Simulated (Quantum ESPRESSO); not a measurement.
# The (100) face of fcc Al (8-atom slab): surface electronic structure, part 2 of 2

How far below the vacuum do the levels of the (100) face of fcc Al (8-atom slab) lie, and where along the normal do they sit?

From the literature, measured:
- Work function, clean Al(100): 4.41 eV (quoted literature experimental value). Quoted in “Microstructure, Corrosion and Mechanical Properties of TiC Particles/Al-5Mg Composite Fillers for Tungsten Arc Welding of 5083 Aluminum Alloy”, 2019, pmc:6766326.
- Band energy, surface-state band bottom at Gamma-bar, energy below Fermi level: 2.76 eV (angle-resolved UPS (He I); sputtered and annealed clean single-crystal surface; Band bottom from a parabolic fit to the photoemission dispersion; Table II credits the experimental values to ref. 10). Quoted in “Theoretical analysis of the electronic structure of the stable and metastable c(2x2) phases of Na on Al(001): Comparison with angle-resolved ultra-violet photoemission spectra”, 1998, arxiv:cond-mat/9808012.

Quantum ESPRESSO 7.5; DFT, PBEsol, plane waves, ultrasoft GBRV pseudopotentials, scalar-relativistic.

So far, work function, upper face (eV): step 4 (planar potential and vacuum level) 4.30.

### 6. Bands by layer

The bands are solved at chosen points on the fixed potential, and their plane-wave coefficients give each state's share by layer.

bands.in reads:

```
&control
  calculation = 'bands'
  prefix = 'pes'
  outdir = './tmp'
  pseudo_dir = './pp'
  verbosity = 'high'
/
&system
  ibrav = 0
  nat = 8
  ntyp = 1
  ecutwfc = 40.0
  ecutrho = 200.0
  occupations = 'smearing'
  nbnd = 21
  smearing = 'fd'
  degauss = 0.00367
/
&electrons
  conv_thr = 4.8e-08
  mixing_beta = 0.3
  electron_maxstep = 120
  mixing_mode = 'local-TF'
  diago_full_acc = .true.
/
ATOMIC_SPECIES
Al 26.9815 al_pbesol_v1.uspp.F.UPF
CELL_PARAMETERS angstrom
 2.863506460 0.000000000 0.000000000
 -2.863506460 2.863506460 0.000000000
 0.000000000 0.000000000 30.173632390
ATOMIC_POSITIONS crystal
Al 1.000000000 1.000000000 0.732676920
Al 1.000000000 0.500000000 0.665485640
Al 1.000000000 1.000000000 0.599071050
Al 1.000000000 0.500000000 0.533552550
Al 1.000000000 1.000000000 0.466447450
Al 1.000000000 0.500000000 0.400928950
Al 1.000000000 1.000000000 0.334514360
Al 1.000000000 0.500000000 0.267323080
K_POINTS crystal
37
 0.50000000 0.00000000 0.00000000 1
 0.45833333 0.00000000 0.00000000 1
 0.41666667 0.00000000 0.00000000 1
 0.37500000 0.00000000 0.00000000 1
 0.33333333 0.00000000 0.00000000 1
 0.29166667 0.00000000 0.00000000 1
 ! [... 29 more points ...]
 0.05555556 0.05555556 0.00000000 1
 0.02777778 0.02777778 0.00000000 1
```

Launch:

```
OMP_NUM_THREADS=1 mpirun -n 4 pw.x -nk 4 -in bands.in > bands.out
```

Elapsed: 34 s, on 4 MPI ranks of Arm Neoverse V1, shared host.

A(k,E), total over k along the path and E. Zero: Fermi level.

Values in eV⁻¹, 12 rows by 16 columns, each cell a mean:
```
3.4 2.6 2.7 0.3 0.2 1.6 1.1 1.4 2.4 3.0 1.0 1.6 0.9 0.2 1.6 1.1
3.6 3.2 1.8 1.1 1.0 1.6 1.3 1.4 2.0 2.1 1.6 1.4 1.1 1.0 1.6 1.3
3.7 3.3 1.4 0.1 0.2 1.0 1.1 0.8 1.4 2.3 1.1 1.8 0.1 0.2 1.0 1.1
4.6 2.7 1.4 0.1 0.1 1.7 1.8 1.6 1.0 2.2 1.6 1.9 0.1 0.1 1.7 1.8
3.6 2.2 0.6 1.0 0.8 1.5 1.0 1.2 2.3 1.8 1.4 1.4 1.0 0.8 1.5 1.0
3.4 1.1 0.7 0.7 0.6 1.3 1.7 1.7 1.8 2.0 1.9 1.3 0.7 0.6 1.3 1.7
1.4 0.7 0.5 0.7 1.0 0.5 2.1 1.7 2.1 1.4 2.5 0.6 0.7 1.0 0.5 2.1
0.8 0.9 0.8 0.4 0.1 0.7 1.9 1.8 1.8 1.6 1.9 0.8 0.4 0.1 0.7 1.9
0.5 1.2 0.5 0.9 1.1 0.6 1.7 2.4 0.6 1.2 2.1 0.6 0.8 1.1 0.6 1.7
0.1 1.4 0.8 0.4 0.2 0.8 2.0 2.7 1.2 1.5 1.6 0.8 0.5 0.2 0.8 2.0
0.0 1.0 0.9 0.9 1.1 0.7 2.1 2.4 1.5 1.4 1.1 1.0 0.8 1.1 0.7 2.1
0.0 0.9 0.9 0.7 0.5 0.8 1.2 0.9 1.9 0.4 0.7 0.9 0.8 0.5 0.8 1.2
```
Columns: k along the path (Å⁻¹) from 0 to 6.20 (not evenly spaced); rows upwards: E (eV) from -7.7 to 1.61.

A(k,E), top over k along the path and E. Zero: Fermi level.

Ten even steps from '0' (0.00 eV⁻¹) to '9' (1.55 eV⁻¹), each cell a mean:
```
565321000232012155311340002320
444453000210552456322120002115
665621201321223145121132013112
754530122113102343324311221131
545520000022111213212110000221
674330000033240132122500000323
944321000043223014332310000432
544112000232102453122320002310
643121212211211222214212121211
531102021033442223442121211334
432111100203013322123111012020
121000233113212520413102330132
020210000002442201362100000134
012001000013114211321110000131
020111100201532310351011002025
012210222111334002330202220113
001010000012454222231110000124
002111000111342112212010001013
001211201211353332110112011114
001110122012322112003111220122
000201000111102320001010001111
000220100102100100002201011120
```
Columns: k along the path (Å⁻¹) from 0 to 6.20 (not evenly spaced); rows upwards: E (eV) from -7.7 to 1.61.

A(k,E), middle over k along the path and E. Zero: Fermi level.

Ten even steps from '0' (0.01 eV⁻¹) to '9' (2.42 eV⁻¹), each cell a mean:
```
443321000122000134301240002220
363354000210221334221130002102
453532201320112143111032013111
643540122212101134322311222120
545430000011111113211120000110
666430000021240134121300000213
965310000042222014222200000422
953301000121002452111310001210
544200101111111123214201010111
443100010013331132331100100233
952110000113012233124200001230
221000011012212321312101110121
220110000002331311353100000123
012002000014113211412110000141
010001100201432510351011002024
032110222101233002240102220112
001000000012436221341000000024
002101000000333111222010001013
002110100101353222310101011103
001110021012572113032100210126
002201000011114232001010000111
000120100102201430003201001122
```
Columns: k along the path (Å⁻¹) from 0 to 6.20 (not evenly spaced); rows upwards: E (eV) from -7.7 to 1.61.

Peaks of A(k,E) at the labelled points: for each region the eleven nearest the zero at most, each over 6 % of that point's highest, and the highest may be left out; weight and spread sum the levels within three half widths or 0.3 eV, so near peaks share levels. Peaks of the spectral function, the first 40 of 117 rows:

| point | weight on | E (eV) | A (1/eV) | weight near the peak | rms spread of levels (eV) |
| --- | --- | --- | --- | --- | --- |
| (½,0) | total | -2.88 | 6.923 | 2 | 0 |
| (½,0) | total | -2.5 | 7.047 | 2 | 0 |
| (½,0) | total | -1.86 | 7.465 | 2 | 0 |
| (½,0) | total | -1.54 | 7.812 | 2 | 0 |
| (½,0) | total | -1.12 | 11.57 | 4 | 0.042 |
| (½,0) | total | -0.52 | 7.152 | 2 | 0 |
| (½,0) | total | 0.02 | 7.208 | 2 | 0 |
| (½,0) | total | 0.4 | 7.057 | 2 | 0 |
| (½,0) | total | 1.24 | 6.854 | 2 | 0 |
| (½,0) | total | 1.54 | 3.901 | 1 | 0 |
| (½,0) | top | -2.88 | 0.734 | 0.185 | 0 |
| (½,0) | top | -2.5 | 1.704 | 0.501 | 0 |
| (½,0) | top | -1.86 | 2.193 | 0.633 | 0 |
| (½,0) | top | -1.54 | 1.002 | 0.188 | 0 |
| (½,0) | top | -1.12 | 2.935 | 1.031 | 0.042 |
| (½,0) | top | -0.52 | 1.943 | 0.549 | 0 |
| (½,0) | top | 0.02 | 1.767 | 0.48 | 0 |
| (½,0) | top | 0.4 | 2.142 | 0.619 | 0 |
| (½,0) | top | 1.24 | 1.929 | 0.568 | 0 |
| (½,0) | top | 1.54 | 0.939 | 0.231 | 0 |
| (½,0) | middle | -2.88 | 4.338 | 1.315 | 0 |
| (½,0) | middle | -2.52 | 2.038 | 0.518 | 0 |
| (½,0) | middle | -1.86 | 2.59 | 0.637 | 0 |
| (½,0) | middle | -1.54 | 4.645 | 1.314 | 0 |
| (½,0) | middle | -1.1 | 4.036 | 1.336 | 0.041 |
| (½,0) | middle | -0.52 | 2.706 | 0.762 | 0 |
| (½,0) | middle | 0.02 | 2.242 | 0.609 | 0 |
| (½,0) | middle | 0.4 | 2.431 | 0.693 | 0 |
| (½,0) | middle | 1.24 | 2.115 | 0.617 | 0 |
| (½,0) | middle | 1.54 | 1.113 | 0.278 | 0 |
| Γ | total | -6.66 | 3.221 | 1 | 0 |
| Γ | total | -5.12 | 3.215 | 1 | 0 |
| Γ | total | -3.34 | 3.227 | 1 | 0 |
| Γ | total | -2.26 | 3.217 | 1 | 0 |
| Γ | total | 0.2 | 3.197 | 1 | 0 |
| Γ | top | -6.66 | 0.885 | 0.275 | 0 |
| Γ | top | -5.12 | 0.865 | 0.269 | 0 |
| Γ | top | -3.34 | 1.069 | 0.332 | 0 |
| Γ | top | -2.26 | 1.006 | 0.313 | 0 |
| Γ | top | 0.2 | 0.864 | 0.27 | 0 |

States with weight above 0.08 nearest the zero at (½,0) of the zone, within the window kept, -8.0 to 1.7 eV (levels that the program groups as degenerate share a row):

| E (eV) | weight, total | weight, top | weight, middle |
| --- | --- | --- | --- |
| -2.51 | 2.00 | 0.50 | 0.52 |
| -1.86 | 2.00 | 0.63 | 0.64 |
| -1.55 | 2.00 | 0.19 | 1.31 |
| -1.16 | 2.00 | 0.50 | 0.50 |
| -1.07 | 2.00 | 0.53 | 0.83 |
| -0.52 | 2.00 | 0.55 | 0.76 |
| 0.02 | 2.00 | 0.48 | 0.61 |
| 0.40 | 2.00 | 0.62 | 0.69 |
| 1.24 | 2.00 | 0.57 | 0.62 |
| 1.55 | 1.00 | 0.23 | 0.28 |

States with weight above 0.08 nearest the zero at Γ of the zone, within the window kept, -8.0 to 1.7 eV (levels that the program groups as degenerate share a row):

| E (eV) | weight, total | weight, top | weight, middle |
| --- | --- | --- | --- |
| -7.96 | 1.00 | 0.24 | 0.31 |
| -6.66 | 1.00 | 0.28 | 0.31 |
| -5.12 | 1.00 | 0.27 | 0.43 |
| -3.34 | 1.00 | 0.33 | 0.20 |
| -2.27 | 1.00 | 0.31 | 0.25 |
| 0.19 | 1.00 | 0.27 | 0.40 |

States with weight above 0.08 nearest the zero at (0,½) of the zone, within the window kept, -8.0 to 1.7 eV (levels that the program groups as degenerate share a row):

| E (eV) | weight, total | weight, top | weight, middle |
| --- | --- | --- | --- |
| -6.62 | 2.00 | 0.18 | 1.32 |
| -6.22 | 2.00 | 0.50 | 0.52 |
| -5.55 | 2.00 | 0.62 | 0.65 |
| -4.71 | 2.00 | 0.54 | 0.84 |
| -3.58 | 2.00 | 0.48 | 0.61 |
| -2.32 | 2.00 | 0.55 | 0.63 |
| -0.81 | 2.00 | 0.53 | 0.88 |
| 0.91 | 2.00 | 0.66 | 0.41 |

States with weight above 0.08 nearest the zero at (½,½) of the zone, within the window kept, -8.0 to 1.7 eV (levels that the program groups as degenerate share a row):

| E (eV) | weight, total | weight, top | weight, middle |
| --- | --- | --- | --- |
| -6.62 | 2.00 | 0.18 | 1.32 |
| -6.22 | 2.00 | 0.50 | 0.52 |
| -5.55 | 2.00 | 0.62 | 0.65 |
| -4.71 | 2.00 | 0.54 | 0.84 |
| -3.58 | 2.00 | 0.48 | 0.61 |
| -2.32 | 2.00 | 0.55 | 0.63 |
| -0.81 | 2.00 | 0.53 | 0.88 |
| 0.91 | 2.00 | 0.66 | 0.41 |

### 7. Results

```
work function : 4.30 eV
```

In words: The Fermi level of the (100) face of fcc Al (8-atom slab) lies 4.30 eV below the vacuum. No level with weight over 0.3 between −3.0 and 1.7 eV at the labelled points has over 36 % of its weight in the top region and under 6 % in the middle, the test used here for a surface state; levels near these limits can still be surface states of a thicker slab. At 21.2 eV the valence spectrum has its highest listed peaks within 10.8 eV at 1.4 eV (Al 3s), 2.4 eV (Al 3s), 3.2 eV (Al 3s) and 4.5 eV (Al 3s). At 1486.7 eV the valence spectrum has its highest listed peaks within 11.1 eV at 1.3 eV (Al 3s), 2.4 eV (Al 3s), 3.2 eV (Al 3s), 4.5 eV (Al 3s) and 6.3 eV (Al 3s). The shell named is the one with most of the intensity, cross sections included, not always the one with most states there. In the main run, from 1486.7 eV towards hard X-rays the Al 3s share grows by 10 points, as its cross section falls more slowly with photon energy than those of the shells it gains on. Against experiment, the work function is 4.30 eV here and 4.41 eV measured (quoted in “Microstructure, Corrosion and Mechanical Properties of TiC Particles/Al-5Mg Composite Fillers for Tungsten Arc Welding of 5083 Aluminum Alloy”, 2019, pmc:6766326), 0.11 eV lower in the calculation. Small or evenly spaced maxima in the DOS and spectra can be ripples of the k-mesh or the slab's few quantum-well levels.

[Logs are printed without paths, hosts, clocks, repeated set-up lines and the standing remarks that a program may print on its own settings, such as how far it seeks lower states.]

[Hosts, paths, dates, database ids (printed as entryN), source tags and the programs' standing remarks are cut or masked in the printed files.]

[Maps of the electrostatic potential energy from the unnamed code leave out the sawtooth potential of an applied field or a dipole correction, so their vacuum need not be flat; work functions include it.]
